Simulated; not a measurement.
Wanted: a high index with no absorption in the visible (onset over 3.2 eV), as computed with an electronic-structure code, PBEsol, independent particles, without spin-orbit coupling.

Question: Which candidate fits best?
A. SnSe (Pnma)
B. ZnS (F-43m)
C. WS2 (P6_3/mmc)
D. MgIn2O4 (Fd-3m)
E. RaF2 (Fm-3m)

Answer: E. RaF2: onset 6.11 eV, n(1550 nm) = 1.63, ε∞ 2.64; MgIn2O4: onset 2.39 eV, n(1550 nm) = 2.11, ε∞ 4.41; ZnS: onset 2.01 eV, n(1550 nm) = 2.58, ε∞ 6.53; WS2: onset 1.72 eV, n(1550 nm) = 3.93, ε∞ 14.63/9.02; SnSe: onset 1.07 eV, n(1550 nm) = 4.69, ε∞ 19.14/25.34/22.96. Onset means α over 10⁴ cm⁻¹ along the first axis, or the direct gap if that lies higher, at a semilocal gap, which is as a rule too small; an indirect gap lets a real crystal absorb weakly lower down.

Measured cost of this study's runs, whether or not they are used above, on shared hosts:

| run | level | formula | atoms | k-mesh | cutoff | dense mesh | hardware | wall time |
| --- | --- | --- | --- | --- | --- | --- | --- | --- |
| SCF and bands | PBEsol | MgIn2O4 | 14 | 4×4×4 | 420 eV | – | 8 threads of Intel Xeon 6975P-C (Granite Rapids) | 3.9 s |
| SCF and optical response | PBEsol | MgIn2O4 | 14 | 4×4×4 | 420 eV | 4×4×4 | 8 threads of Intel Xeon 6975P-C (Granite Rapids) | 16 s |
| SCF and bands | PBE | ZnS | 2 | 7×7×7 | 420 eV | – | 4 threads of Arm Neoverse V2 | 0.87 s |
| SCF and optical response | PBEsol | ZnS | 2 | 7×7×7 | 420 eV | 10×10×10 | 4 threads of Arm Neoverse V2 | 6.4 s |
| SCF and bands | PBE | WS2 | 6 | 8×8×2 | 420 eV | – | 4 threads of Arm Neoverse V2 | 2.2 s |
| SCF and optical response | PBEsol | WS2 | 6 | 8×8×2 | 420 eV | 9×9×2 | 4 threads of Arm Neoverse V2 | 46 s |
| SCF and optical response | PBEsol | SnSe | 8 | 2×5×5 | 420 eV | 4×6×6 | 4 threads of Arm Neoverse V1 | 7.3 min |
| SCF and bands | PBE | RaF2 | 3 | 6×6×6 | 540 eV | – | 2 threads of Arm Neoverse V2 | 3.5 s |
| SCF and optical response | PBEsol | RaF2 | 3 | 6×6×6 | 540 eV | 8×8×8 | 2 threads of Arm Neoverse V2 | 36 s |
